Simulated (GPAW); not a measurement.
```
BP (P6_3mc): one start, several treatments of the self-energy
1.0
     3.18832    0.00000    0.00000
    -1.59416    2.76116    0.00000
     0.00000    0.00000    5.29007
B P
2 2
Direct
  0.66667 0.33333 0.50041
  0.33333 0.66667 0.00041
  0.66667 0.33333 0.87459
  0.33333 0.66667 0.37459
# method: DFT, LDA, plane waves, PAW (and 3 further levels or steps)
# program: GPAW 26.7.0
# settings of one run: cutoff 600 eV, GPAW PAW setups 1.2.1 data release, 3×3×2 k-mesh, nbands 309
# cost: 6 runs, 2.5 min in all on 4 MPI ranks of Arm Neoverse V1, shared host (the runs of this entry)
# notes: The cell and positions are those that the Materials Project relaxed with its own functionals (PBE, PBE+U or r2SCAN), kept fixed. This is not the form that BP usually takes at ambient conditions. Bands and cutoff are finite, so the gap is not at the basis limit. The miss can reach some tenths of an eV and take either sign; the mesh is an error of its own. The program warns of a poor linear fit in the extrapolation of some level, so the extrapolated values are rough. The 3×3×2 mesh is coarse for this cell, which bears on the long-range parts of exchange and screening.
# G0W0, Godby-Needs plasmon pole: 1.551 eV
# one-shot HSE06: 1.869 eV
# G0W0, extrapolated in the cutoff: 1.737 eV
# one-shot PBE0: 2.477 eV
# G0W0, full frequency, Hilbert transform: 1.606 eV
# known limits: not at the basis limit; coarse k mesh
```

[Paths, hosts, dates, memory and timing lines, banners, echoed tables and standing remarks are left out of the program output.]

[Logs are printed without paths, hosts, clocks, repeated set-up lines and the standing remarks that a program may print on its own settings, such as how far it seeks lower states.]

[Runs of the session that timed out or met a known fault of the program may be left out.]

[Hosts, paths, dates, database ids (printed as entryN), source tags and the programs' standing remarks are cut or masked in the printed files.]
